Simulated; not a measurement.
# Preparing CsSn2Br5 (I4/mcm) as a host crystal, part 2 of 2

Before any defect goes in: CsSn2Br5 (I4/mcm) at rest, and how it screens a charge.

Plane-wave PAW DFT, PBEsol; relaxation of the host's cell and atoms (the session's first sound run).

So far: The starting structure; Host cell relaxation. The relaxed cell has a = 8.267, c = 15.521 Å (conventional setting).

## 3. Dielectric tensors of the host

The response to a uniform electric field gives the electronic dielectric tensor.

This step: plane-wave PAW DFPT, PBEsol; dielectric tensors, Born charges and zone-centre modes of the host.

Input file eps/input.yaml:

```yaml
crystal:
  lattice:
    - [-4.1336497702, 4.1336497702, 7.760464387]
    - [4.1336497702, -4.1336497702, 7.760464387]
    - [4.1336497702, 4.1336497702, -7.760464387]
  atoms:
    - { symbol: Cs, position: [0.25, 0.25, 0.0] }
    - { symbol: Cs, position: [0.75, 0.75, 0.0] }
    - { symbol: Sn, position: [0.171424176, 0.671424176, 0.842848352] }
    - { symbol: Sn, position: [0.671424176, 0.828575824, 0.5] }
    - { symbol: Sn, position: [0.328575824, 0.171424176, 0.5] }
    - { symbol: Sn, position: [0.828575824, 0.328575824, 0.157151648] }
    - { symbol: Br, position: [0.4686603507, 0.9686603507, 0.1864763252] }
    - { symbol: Br, position: [0.2178159745, 0.7178159745, 0.1864763252] }
    - { symbol: Br, position: [0.5313396493, 0.0313396493, 0.8135236748] }
    - { symbol: Br, position: [0.0313396493, 0.2178159745, 0.5] }
    - { symbol: Br, position: [0.7178159745, 0.5313396493, 0.5] }
    - { symbol: Br, position: [0.9686603507, 0.7821840255, 0.5] }
    - { symbol: Br, position: [0.5, 0.5, 0.0] }
    - { symbol: Br, position: [0.0, 0.0, 0.0] }
    - { symbol: Br, position: [0.7821840255, 0.2821840255, 0.8135236748] }
    - { symbol: Br, position: [0.2821840255, 0.4686603507, 0.5] }
basis:
  ecutwfc: 420
hamiltonian:
  xc: pbesol
kpoints:
  mp_grid: { grid: [4, 4, 4] }
scf:
  occupations: { method: fixed }
  max_iter: 100
phonons:
  method: dfpt
  dielectric: true
  rigid_motions: translations
```

On the command line:

```sh
> dft run input.yaml --threads 8 --pin off --max-ram 14131MiB --backend cpu --events-out ev --progress --plain --runs-dir out
```

Numbers of over 12 decimals in the logs are rounded to 6 here.

The log of the run:

```text
[...]
Crystal: 16 atoms, lattice volume = 530.414 Å³
Basis set: ecut = 420 eV, 10373 PW (Γ), exchange–correlation on 144×144×144 points (8 copies of the dense FFT grid, shifted against one another)
Bands: 88, of which v1, the nominal top of the filled ones, is band 72 counted from 1 (71 counted from 0)
Symmetry: 16 space group operations
k-points: 36 of 64 (irreducible under 1 space group operation, time reversal used)
[...]
SCF iter   1: F=—  HF=-62352.361892 eV  |F-HF|=—  |Δ(HF+E_count)|=         —  Δρ=2.27e-3  dr2=3.49e-2  ethr=1.77e-3  ⟨swp⟩=5.7  Hψ=11104  notcnv=0  defer=474
[...]
SCF iter  10: F=-62352.359600 eV  HF=-62352.359600 eV  |F-HF|=2.91e-11  |Δ(HF+E_count)|=  4.00e-10  Δρ=6.12e-8  dr2=3.34e-11  ethr=1.00e-12  ⟨swp⟩=22.3  Hψ=26946  notcnv=0
SCF 1 converged in 10 iterations: F = -62352.359600 eV  dr2 = 3.34e-11
[...]
NSCF: frozen V_eff on 3 k-points
[...]
DFPT response loops at q = (0, 0, 0) (fractional): preconditioner auto → Resta (q_TF=auto, 2.195 Å⁻¹)  ε∞=5.1 (no band partly filled); β = 1.00, the filter's whole step (`scf.mixing.beta` (0.50) is not read by the response loops at its default; [...]
DFPT response loops at Γ: preconditioner auto → Resta (q_TF=auto, 2.195 Å⁻¹)  ε∞=5.1 (no band partly filled); β = 1.00, the filter's whole step (`scf.mixing.beta` (0.50) is not read by the response loops at its default; [...]
── the response to a field inside a basis, on 6×6×6 k-points: an SCF that follows is theirs, and a resumed run solves both again ──
Bands: 73, of which v1, the nominal top of the filled ones, is band 72 counted from 1 (71 counted from 0)
k-points: 28 of 216
[...]
Eigensolver: Dense (28 Hₖ)
SCF iter   1: F=—  HF=-62351.922657 eV  |F-HF|=—  |Δ(HF+E_count)|=         —  Δρ=2.34e-4  dr2=1.51e-4  ethr=1.00e-1
[...]
SCF iter   5: F=-62351.922702 eV  HF=-62351.922702 eV  |F-HF|=2.67e-8  |Δ(HF+E_count)|=   2.39e-7  Δρ=1.37e-6  dr2=1.85e-8  ethr=1.42e-10
SCF 1 converged in 5 iterations: F = -62351.922702 eV  dr2 = 1.85e-8
[...]
SCF converged after 10 iterations
Free energy (F): -62352.359600 eV
[...]
Internal energy: -62352.359600 eV  (E = F + TS)
E sigma→0 (E₀):  -62352.359600 eV
Fermi energy:    3.965851 eV
[...]
--- Band table (eV; the first three rows and the last of 36) ---
[...]
[... further k-points left out ...]
--- Phonons (Γ-DFPT): 8 representative perturbations + reference (Σ response iterations 46) ---
  k mesh reduced under 1 symmetry operation, with k and −k counted as one. Each operation leaves every solved perturbation unchanged. A smaller set is not considered because the run solves the response to a homogeneous field
  ASR residual: 1.337e-4 → 0.000e0 eV/Å²; symmetrization residual: 1.761e-5 eV/Å²
  ASR residual per site (eV/Å²): 1.34e-4 1.34e-4 7.00e-5 7.00e-5 7.00e-5 7.00e-5 2.98e-5 2.98e-5 2.98e-5 2.98e-5 2.98e-5 2.98e-5 1.30e-4 1.30e-4 2.98e-5 2.98e-5
  Γ frequencies (cm⁻¹): 0.00 0.00 0.00 15.63 15.63 32.51 32.51 37.08 38.73 41.27 43.67 43.67 46.16 54.63 54.63 55.65 56.33 57.13 62.71 62.71 64.78 64.78 68.20 72.66 73.28 73.28 73.95 74.95 75.20 76.31 76.31 77.45 83.00 86.74 96.72 96.72 97.32 107.52 116.88 [...]
  ε∞ (high-frequency dielectric tensor):
        5.685826     0.000000     0.000000
        0.000000     5.685826     0.000000
        0.000000     0.000000     3.880313
  ε⁰ (static dielectric tensor: ions relaxed, cell fixed):
      294.793190    -0.000000    -0.000000
       -0.000000   294.793190    -0.000000
       -0.000000    -0.000000     7.870250
  ε⁰ − ε∞ (ionic part):
      289.107365    -0.000000    -0.000000
       -0.000000   289.107365    -0.000000
       -0.000000    -0.000000     3.989938
  softest optical mode at Γ: 15.63 cm⁻¹; the repairs (sum rule, projections) moved no ω² at Γ by more than (1.87 cm⁻¹)²
  Born effective charges Z* (e; rows j = field, columns β = displacement):
    site 0:
         1.23395    0.00000   -0.00000
         0.00000    1.23395   -0.00000
         0.00000   -0.00000    1.86988
    site 1:
         1.23395    0.00000   -0.00000
        -0.00000    1.23395   -0.00000
         0.00000   -0.00000    1.86988
    site 2:
         4.29321   -0.11103   -0.00000
        -0.11103    4.29321   -0.00000
         0.00000   -0.00000    1.91211
    site 3:
         4.29321    0.11103   -0.00000
         0.11103    4.29321   -0.00000
        -0.00000   -0.00000    1.91211
    site 4:
         4.29321    0.11103   -0.00000
         0.11103    4.29321   -0.00000
         0.00000   -0.00000    1.91211
    site 5:
         4.29321   -0.11103   -0.00000
        -0.11103    4.29321   -0.00000
         0.00000    0.00000    1.91211
    site 6:
        -1.70751   -0.24577   -0.22803
        -0.24577   -1.70751   -0.22803
        -0.08540   -0.08540   -1.30556
    site 7:
        -1.70751   -0.24577    0.22803
        -0.24577   -1.70751    0.22803
         0.08540    0.08540   -1.30556
    site 8:
        -1.70751   -0.24577   -0.22803
        -0.24577   -1.70751   -0.22803
        -0.08540   -0.08540   -1.30556
    site 9:
        -1.70751    0.24577    0.22803
         0.24577   -1.70751   -0.22803
         0.08540   -0.08540   -1.30556
    site 10:
        -1.70751    0.24577   -0.22803
         0.24577   -1.70751    0.22803
        -0.08540    0.08540   -1.30556
    site 11:
        -1.70751    0.24577    0.22803
         0.24577   -1.70751   -0.22803
         0.08540   -0.08540   -1.30556
    site 12:
        -2.99034    0.28046   -0.00000
        -0.28046   -2.99034   -0.00000
         0.00000   -0.00000   -0.47184
    site 13:
        -2.99034   -0.28046   -0.00000
         0.28046   -2.99034   -0.00000
         0.00000   -0.00000   -0.47184
    site 14:
        -1.70751   -0.24577    0.22803
        -0.24577   -1.70751    0.22803
         0.08540    0.08540   -1.30556
    site 15:
        -1.70751    0.24577   -0.22803
         0.24577   -1.70751    0.22803
        -0.08540    0.08540   -1.30556
  Z* charge neutrality: 6.747e-2 e pre-enforcement
  solved inside a basis spanned on kpoints, on 6×6×6 k-points, taken by the longest dipole's decay: ε∞ is read to err by 4.4e-2, Z* by 9.4e-2 e (field_mesh: kpoints solves on kpoints); Z* is corrected for what the basis lacks
  optical modes at Γ without the LO–TO term, one row a degenerate level:
      ω (cm⁻¹)  modes    IR ((D/Å)²/amu)
         15.63      2            34.0020
         32.51      2             0.0000
         37.08      1             0.0000
         38.73      1             0.0000
         41.27      1             0.0000
         43.67      2             4.6915
         46.16      1             0.0000
         54.63      2             0.0000
         55.65      1             1.9111
         56.33      1             0.0000
         57.13      1             0.0000
         62.71      2             4.2726
         64.78      2             0.0000
         68.20      1             0.1411
         72.66      1             0.0000
         73.28      2             2.7644
         73.95      1             0.0000
         74.95      1             0.0000
         75.20      1             0.0000
         76.31      2             0.0000
         77.45      1             0.0000
         83.00      1             0.0000
         86.74      1             1.0924
         96.72      2             0.9068
         97.32      1             0.0000
        107.52      1             0.0000
        116.88      2             1.3135
        119.33      1             0.0000
        127.06      2             0.0000
        136.52      1             0.0000
        139.93      2             6.1891
        158.44      1             5.0110
        168.21      1             0.0000
  optical modes at Γ + LO–TO along q̂ = [1.0000, 0.0000, 0.0000]:
      ω (cm⁻¹)  modes    IR ((D/Å)²/amu)
         15.63      1            17.0010
         32.51      2             0.0000
         37.08      1             0.0000
         38.73      1             0.0000
         40.61      1             0.0451
         41.27      1             0.0000
         43.67      1             2.3458
         46.16      1             0.0000
         54.63      2             0.0000
         55.65      1             1.9111
         56.33      1             0.0000
         57.13      1             0.0000
         58.68      1             0.1663
         62.71      1             2.1363
         64.78      2             0.0000
         68.20      1             0.1411
         71.09      1             0.1206
         72.66      1             0.0000
         73.28      1             1.3822
         73.95      1             0.0000
         74.95      1             0.0000
         75.20      1             0.0000
         76.31      2             0.0000
         77.45      1             0.0000
         83.00      1             0.0000
         86.74      1             1.0924
         94.80      1             0.5158
         96.72      1             0.4534
         97.32      1             0.0000
        107.52      1             0.0000
        110.36      1             3.2505
        116.88      1             0.6568
        119.33      1             0.0000
        123.48      1             3.5808
        127.06      2             0.0000
        136.52      1             0.0000
        139.93      1             3.0946
        158.44      1             5.0110
        163.19      1            19.3909
        168.21      1             0.0000
  optical modes at Γ + LO–TO along q̂ = [0.0000, 1.0000, 0.0000]:
      ω (cm⁻¹)  modes    IR ((D/Å)²/amu)
         15.63      1            17.0010
         32.51      2             0.0000
         37.08      1             0.0000
         38.73      1             0.0000
         40.61      1             0.0451
         41.27      1             0.0000
         43.67      1             2.3458
         46.16      1             0.0000
         54.63      2             0.0000
         55.65      1             1.9111
         56.33      1             0.0000
         57.13      1             0.0000
         58.68      1             0.1663
         62.71      1             2.1363
         64.78      2             0.0000
         68.20      1             0.1411
         71.09      1             0.1206
         72.66      1             0.0000
         73.28      1             1.3822
         73.95      1             0.0000
         74.95      1             0.0000
         75.20      1             0.0000
         76.31      2             0.0000
         77.45      1             0.0000
         83.00      1             0.0000
         86.74      1             1.0924
         94.80      1             0.5158
         96.72      1             0.4534
         97.32      1             0.0000
        107.52      1             0.0000
        110.36      1             3.2505
        116.88      1             0.6568
        119.33      1             0.0000
        123.48      1             3.5808
        127.06      2             0.0000
        136.52      1             0.0000
        139.93      1             3.0946
        158.44      1             5.0110
        163.19      1            19.3909
        168.21      1             0.0000
  optical modes at Γ + LO–TO along q̂ = [0.0000, 0.0000, 1.0000]:
      ω (cm⁻¹)  modes    IR ((D/Å)²/amu)
         15.63      2            34.0020
         32.51      2             0.0000
         37.08      1             0.0000
         38.73      1             0.0000
         41.27      1             0.0000
         43.67      2             4.6915
         46.16      1             0.0000
         54.63      2             0.0000
         56.33      1             0.0000
         57.13      1             0.0000
         62.71      2             4.2726
         64.44      1             0.3896
         64.78      2             0.0000
         69.99      1             0.3050
         72.66      1             0.0000
         73.28      2             2.7644
         73.95      1             0.0000
         74.95      1             0.0000
         75.20      1             0.0000
         76.31      2             0.0000
         77.45      1             0.0000
         83.00      1             0.0000
         93.49      1             1.1280
         96.72      2             0.9068
         97.32      1             0.0000
        107.52      1             0.0000
        116.88      2             1.3135
        119.33      1             0.0000
        127.06      2             0.0000
        136.52      1             0.0000
        139.93      2             6.1891
        168.21      1             0.0000
        176.17      1             6.3329
```

Elapsed: 10 min, on 8 threads of Arm Neoverse V2, shared host; peak memory 9 GiB.

Electronic dielectric tensor:

```
5.69 0.00 0.00
0.00 5.69 0.00
0.00 0.00 3.88
```

Static dielectric tensor:

```
294.8   0.0   0.0
  0.0 294.8   0.0
  0.0   0.0   7.9
```

The principal values of the electronic dielectric tensor are 3.88, 5.69 and 5.69. The principal values of the static dielectric tensor are 7.9, 294.8 and 294.8.

## 4. What came out

```
primitive cell vectors, lengths                : 9.716, 9.716, 9.716 Å
electronic dielectric constant                 : principal values (3.88, 5.69, 5.69)
static dielectric constant                     : principal values (7.87, 294.79, 294.79)
gap on the k-mesh of the response run (PBEsol) : 2.30 eV
```

In words: First to last step the energy falls by 0.202 eV, across changes of basis; the largest move, 0.16 Å, is that of Sn4 and 3 other atoms alike. The k-mesh can miss the band edges, so this gap is an upper bound at this level. All at zero temperature.

[Logs are printed without paths, hosts, clocks, repeated set-up lines and the standing remarks that a program may print on its own settings, such as how far it seeks lower states.]

[Hosts, paths, dates, database ids (printed as entryN), source tags and the programs' standing remarks are cut or masked in the printed files.]

[Runs of the host that timed out are not shown.]

[For some hosts the program warned that the k-mesh of the response run may be too coarse for force constants and the static dielectric constant; such warnings are not always shown.]
